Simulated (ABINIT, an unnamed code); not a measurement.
An input for ABINIT 10.8.3 (YOF (P4/nmm)):

```
acell 3*1.0 Angstrom
rprim 
  3.832268950000 0.000000000000 0.000000000000
  0.000000000000 3.832268950000 0.000000000000
  0.000000000000 0.000000000000 5.446658780000
ntypat 3
znucl 39 8 9
natom 6
typat 1 1 2 2 3 3
xred 
  0.500000000000 0.000000000000 0.711475520000
  0.000000000000 0.500000000000 0.288524480000
  0.000000000000 0.000000000000 0.500000000000
  0.500000000000 0.500000000000 0.500000000000
  0.500000000000 0.500000000000 0.000000000000
  0.000000000000 0.000000000000 0.000000000000
pp_dirpath "pseudos"
pseudos "Y.upf, O.upf, F.upf"
ecut 36
ngkpt 4 4 2
nshiftk 1
shiftk 0 0 0
kptopt 1
chksymbreak 0
istwfk *1
occopt 1
irdwfk 1
optdriver 4
nband 121
gwcalctyp 0
ecutsigx 36
symsigma 0
nkptgw 2
kptgw 
  0.2500000000 0.2500000000 0.5000000000
  0.0000000000 0.0000000000 0.0000000000
bdgw 
  23 26
  23 26
ecuteps 5.2
irdscr 1
ppmodel 1
indata_prefix "in"
outdata_prefix "out"
tmpdata_prefix "tmp"
```

```sh
OMP_NUM_THREADS=1 mpirun -n 4 abinit run.abi > log
```

Estimate wall time and host memory on 4 MPI ranks of Intel Xeon Platinum 8559C (Emerald Rapids), shared host.

It took 37 s; on shared hardware allow 19 s to 75 s. Peak host memory was 1.6 GiB.

[Paths, hosts, dates, memory and timing lines, banners, echoed tables and standing remarks are left out of the program output.]

[Logs are printed without paths, hosts, clocks, repeated set-up lines and the standing remarks that a program may print on its own settings, such as how far it seeks lower states.]

[Runs of the session that timed out or met a known fault of the program may be left out.]

[Hosts, paths, dates, database ids (printed as entryN), source tags and the programs' standing remarks are cut or masked in the printed files.]

[G0W0 gaps are taken among the corrected bands and points alone; a level outside them can change the order at an edge.]

[Where the unnamed code stands beside ABINIT at settings called matched, ABINIT's density can come from a denser mesh and the files from another edition; pairs whose starting gaps differed by over 0.03 eV were left out, so agreement reads better than it is.]
